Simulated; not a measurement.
# Charge state +1 of B_Li in LiLaO2 (P2_1/c), part 3 of 3

Wanted: the geometry of B_Li at charge +1 in LiLaO2 (P2_1/c), and the states that it brings. We take a cell of 64 host atoms with 1 Li taken out and 1 B put in.

Plane-wave PAW DFT, PBEsol and r2SCAN; relaxation and single points of a defect supercell at fixed charge in a uniform background.

So far. Step 3 (Single point): Under PBEsol at the first k-point of a 2×2×2 shifted mesh, the highest filled state is spin up, spread over 13 of 64 atoms, and the lowest empty one, 0.52 eV above it, is spin down, spread over 30 of 64 atoms.

**3. Single point (continued)**

Level of this step: plane-wave PAW DFT, PBEsol; single point of a charged defect supercell on the structure relaxed with PBEsol.

Electrostatic potential energy in the ab plane at fractional z = 0.653, through the centre, with atoms of Li and B and La and O within 0.45 Å of it. With pseudopotentials it is smooth inside the atoms' cores, unlike the true potential.

Ten even steps from '_' (-36 eV) to '@' (14 eV), each cell a mean:
```
@@@@@@@@@@@@@@@@@@@@@@@@%%%%@@@@@@@@##%%@@@@%%++::....==##@@@@
@@@@@@@@@@%%%%%%@@@@@@@@@@@@@@@@@@@@@@@@@@@@%%##****##%%@@@@@@
@@@@@@%%##****##%%@@@@@@@@@@@@@@@@@@@@@@@@@@@@%%%%%%%%@@@@@@@@
@@@@%%##==::--++%%@@@@++--++@@@@@@@@@@@@@@@@@@@@%%@@@@@@@@@@@@
@@@@##++::..::**%%@@==____==@@@@@@@@@@@@@@@@##**##%%@@@@@@@@@@
@@%%##++----++##@@%%--__..##@@@@@@@@@@@@%%**..__--%%@@@@@@@@@@
@@@@%%##****%%@@@@@@##**%%@@@@@@@@@@@@@@##::____==%%@@@@@@@@@@
@@@@@@%%%%%%@@@@@@@@@@@@%%@@@@@@@@@@@@@@##::__::**%%@@@@@@@@@@
@@@@@@@@@@@@@@@@@@%%##****##%%@@@@@@@@@@%%##++....==@@@@@@@@@@
@@@@@@++::==%%@@%%++::__..++%%@@@@@@@@@@@@%%::____==@@@@@@@@@@
@@@@**..__::%%%%++________==%%@@@@@@@@@@@@%%::..--%%@@@@%%%%%%
@@@@++....**%%##::__::....**%%@@@@@@@@@@@@@@####@@@@@@@@%%%%@@
@@@@%%##%%@@%%**::____..==%%@@@@@@@@@@@@@@@@@@@@@@@@@@@@@@@@@@
@@@@@@@@@@@@@@##++--==**%%@@@@@@@@@@@@@@%%%%%%%%@@@@@@@@@@@@@@
@@@@@@@@@@@@@@%%%%##%%%%@@@@@@@@@@@@@@##**++**##%%@@@@@@@@@@@@
@@@@@@@@@@@@@@@@@@@@@@@@@@@@@@@@@@@@##++--::==##%%@@**----%%@@
@@@@@@@@@@@@@@@@@@@@@@@@@@@@@@@@@@%%**--..::++##@@##..__::##@@
@@@@@@@@@@%%%%%%@@@@@@@@@@@@@@@@@@%%**==--==##%%@@**....++@@@@
@@@@@@%%**--==##@@@@@@@@@@@@@@@@@@%%##**####%%@@@@%%##%%@@@@@@
@@@@@@##--..==%%@@@@@@@@@@@@@@@@@@@@%%%%%%@@@@@@@@@@%%%%%%%%@@
@@@@@@##====##@@%%**##@@@@@@@@@@@@@@@@%%%%@@@@@@%%**==--++##%%
@@@@@@%%%%%%@@##..__::%%@@@@@@@@@@@@**::::**@@%%++..____::**%%
@@@@@@@@@@@@@@==____==@@@@%%%%@@@@%%..__..**%%**..__::__::**%%
@@@@@@@@@@@@@@++::==%%@@%%##%%@@@@##....==%%%%++________==%%@@
```
Columns run along a (11.0 Å; values clipped at the 3rd and 97th percentile), rows up along b (9.6 Å). Atoms in or near the plane, at fractional coordinates: Li at (0.17, 0.18), B at (0.73, 0.72), La at (0.32, 0.50), La at (0.82, 0.01), O at (0.14, 0.56), O at (0.63, 0.05), O at (0.39, 0.80), O at (0.89, 0.31), O at (0.28, 0.06), O at (0.76, 0.59).

**4. Single point on the relaxed structure, r2SCAN**

r2SCAN on the same structure is run to see how far the result rests on the functional, though not on the errors that semilocal functionals share; the sampling changes too, to one point at (¼, ¼, ¼), so differences hold both changes.

The sampling is now one point at (¼, ¼, ¼).

Contents of qp1_M1.r2scan/input.yaml:

```yaml
crystal:
  checkpoint: "../qp1_M1.relax.run"
  host: checkpoint
total_charge: 1
basis:
  ecutwfc: 500
  xc_grid: 2
hamiltonian:
  xc: r2scan
kpoints:
  mp_grid: { grid: [1, 1, 1], shift: [0.25, 0.25, 0.25] }
magnetization:
  spin_polarized: true
  initial_magnetization: 1
  spin_locking: { lock_magnetization: hard }
scf:
  occupations: { method: fermi_dirac, width: 0.01 }
  max_iter: 60
output:
  forces: true
  eigenvalues: true
  charged_corrections:
    epsilon: [4.5, 4.58, 4.51]
    static_epsilon: [[20.94, 0.0, 1.74], [0.0, 19.87, 0.0], [1.74, 0.0, 23.55]]
    defect_position: [0.664295, 0.67611, 0.652774]
checkpoint:
  write: "../qp1_M1.r2scan.run"
  compress: false
  write_wavefunctions: false
  write_every: 100000
```

Launch:

```bash
$ dft run input.yaml --threads 4 --pin off --max-ram 7536MiB --backend cpu --events-out ev --progress --plain --runs-dir out
```

Numbers of over 12 decimals in the logs are rounded to 6 here.

The log of the run:

```text
[...]
Warning: where an SCF of this run starts from atoms to list the orders of its open shells, La (sites 16, 17, 18, 19, 20, 21, 22, 23, 24, 25, 26, 27, 28, 29, 30, 31, from 0) starts with 0.13 μB on its 4f shell, in the place of the 0.02 μB that the deck gives [...]
Warning: This run holds its total moment fixed (magnetization.spin_locking.lock_magnetization: hard) and mixes its density by anderson or broyden (scf.mixing.algorithm, typed or taken by auto). [...]
[...]
Crystal: 64 atoms, lattice volume = 819.245 Å³
Basis set: ecut = 500 eV, 20857 PW (Γ), exchange–correlation on 162×144×162 points (8 copies of the dense FFT grid, shifted against one another)
Bands: 272, of which v1, the nominal top of the filled ones, is band 208 counted from 1 (207 counted from 0)
Symmetry: 1 space group operations
[...]
k-points: 1
[...]
E sigma→0 (E₀):  -121782.821886 eV
Fermi energy:    12.585972 (↑ 12.627690, ↓ 10.741122) eV
[...]
--- Forces (eV/Å), atoms counted from 1 ---
  atom   1  Li     0.01810447    -0.02714097    -0.00541731
  atom   2  Li    -0.00457086    -0.03234493    -0.02330419
  [... 9 atoms left out ...]
  atom  12  B     -0.06113808     0.05471198    -0.07498262
  [... 14 atoms left out ...]
  atom  27  La     0.00918310    -0.02257128    -0.02180974
  atom  28  La    -0.06501848     0.16441705    -0.03297037
  [... 3 atoms left out ...]
  atom  32  La    -0.00513308     0.02111875     0.02683073
  [... 7 atoms left out ...]
  atom  40  O     -0.12401409     0.01423654    -0.02062502
  [... 3 atoms left out ...]
  atom  44  O     -0.26556871    -0.07977136    -0.14920926
  [... 7 atoms left out ...]
  atom  52  O      0.05865904     0.33523114    -0.01320705
  [... 3 atoms left out ...]
  atom  56  O      0.33536366    -0.28057898     0.16303333
  atom  57  O     -0.00986801    -0.03089560     0.11206010
  [... 7 atoms left out ...]
  max |Σ_I F_I| component: 2.61e-3 eV/Å
[...]
--- Band table (eV) ---
[...]
[key lines of the parts left out:]
SCF converged after 17 iterations
Magnetization: 1.0000 μB (208.0000 up, 207.0000 down)
Free energy (F): -121782.821886 eV
```

The job ended after 1.9 min (4 threads of Arm Neoverse V2, shared host; peak memory 3.7 GiB).

Under r2SCAN at one point at (¼, ¼, ¼) the largest force component on this structure is 0.34 eV/Å, so it isn't at rest in these settings. Filled and empty levels lie 0.80 eV apart, against 0.52 eV under PBEsol at the same k-points.

The largest moments in the atoms' spheres: La28 0.07, La31 0.05, La22 0.04, Li16 0.02, O34 0.01, La23 0.01 μB.

**5. What came out**

| Quantity | Value |
| --- | --- |
| charge | +1 |
| total moment | 1.00 μB, locked in the input |
| energy gained in the first finished relaxation of this state as set up | 5.20 eV, from the randomly displaced start |
| largest displacement from the ideal sites (PBEsol) | 0.68 Å |
| neighbours of B12 (PBEsol) | O 1.39, O 1.39, O 1.42, Li 2.66, O 2.78, La 2.83, La 2.85 Å |
| move of B12 off its site | 0.68 Å |
| highest filled state at the first k-point | spin up, spread over 13 of 64 atoms |
| lowest empty state at the first k-point | 0.52 eV above it, spin down, spread over 30 of 64 atoms |
| largest contact hyperfine coupling | 84 MHz (139La, La28) |

At charge +1 the cell relaxes by 5.20 eV from its start (a figure that depends in part on that start) in its first finished relaxation; after the last one (PBEsol) atoms stand up to 0.68 Å from the ideal sites; at the first k-point the highest filled state is spread over 13 of 64 atoms and the lowest empty one lies 0.52 eV above it. The energy fell by 5.202 eV from the randomly displaced start; against the sites as typed, B12 ends farthest off, by 0.68 Å, once the mean shift is taken out. B12 ends 0.67 Å from where it was put, so the defect's name tells the start alone. What this leaves open: PBEsol makes the gap too small and tends to spread out bound carriers; spin–orbit coupling, which can matter with heavy atoms, is left out.

[Logs are printed without paths, hosts, clocks, repeated set-up lines and the standing remarks that a program may print on its own settings, such as how far it seeks lower states.]

[Hosts, paths, dates, database ids (printed as entryN), source tags and the programs' standing remarks are cut or masked in the printed files.]

[A defect's name tells the site on which it was built; relaxed atoms can leave that site.]

[For some hosts the program warned that the k-mesh of the response run may be too coarse for force constants and the static dielectric constant; such warnings are not shown here.]
